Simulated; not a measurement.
# Direct or indirect: MoSe2 sheet (P-6m2)

```
Mo Se
1.0
     3.31990    0.00000    0.00000
     1.65995    2.87511    0.00000
     0.00000    0.00000   18.34000
Mo Se
1 2
Direct
  0.66667 0.66667 0.50000
  0.00000 0.00000 0.40900
  0.00000 0.00000 0.59100
```

Method: PBE, independent particles, without spin-orbit coupling, line width 0.15 eV (Gaussian). The band structure gives a fundamental gap of 1.45 eV. The spectrum of vertical transitions near the edge:

```json
{"E (eV)": "0.96", "absorbance (%), E ∥ xy": "0.00"}
{"E (eV)": "1.08", "absorbance (%), E ∥ xy": "0.00"}
{"E (eV)": "1.20", "absorbance (%), E ∥ xy": "0.04"}
{"E (eV)": "1.32", "absorbance (%), E ∥ xy": "0.54"}
{"E (eV)": "1.44", "absorbance (%), E ∥ xy": "2.15"}
{"E (eV)": "1.56", "absorbance (%), E ∥ xy": "3.86"}
{"E (eV)": "1.68", "absorbance (%), E ∥ xy": "4.50"}
{"E (eV)": "1.80", "absorbance (%), E ∥ xy": "4.74"}
{"E (eV)": "1.92", "absorbance (%), E ∥ xy": "5.22"}
{"E (eV)": "2.04", "absorbance (%), E ∥ xy": "6.41"}
{"E (eV)": "2.16", "absorbance (%), E ∥ xy": "9.93"}
{"E (eV)": "2.28", "absorbance (%), E ∥ xy": "16.89"}
{"E (eV)": "2.40", "absorbance (%), E ∥ xy": "21.75"}
{"E (eV)": "2.52", "absorbance (%), E ∥ xy": "19.29"}
{"E (eV)": "2.64", "absorbance (%), E ∥ xy": "13.95"}
```

Task: Is the gap direct or indirect, and about where do vertical transitions set in?

Result: Direct: the band path has its least direct gap at the fundamental one, 1.45 eV, and the curves rise from there. Lines are broadened by 0.15 eV, which spreads the edge.

Note: cells built here by substitution need not match a known phase.

Measured cost of the runs behind these results (PBE, MoSe2, 3 atoms, k-mesh 8×8×1, cutoff 420 eV), all on 4 threads of Arm Neoverse N1, shared host:

| run | dense mesh | wall time |
| --- | --- | --- |
| cell relaxation | – | 17 s |
| SCF and bands | – | 6.1 s |
| SCF and optical response | 21×21×1 | 68 s |

[Logs are printed without paths, hosts, clocks, repeated set-up lines and the standing remarks that a program may print on its own settings, such as how far it seeks lower states.]
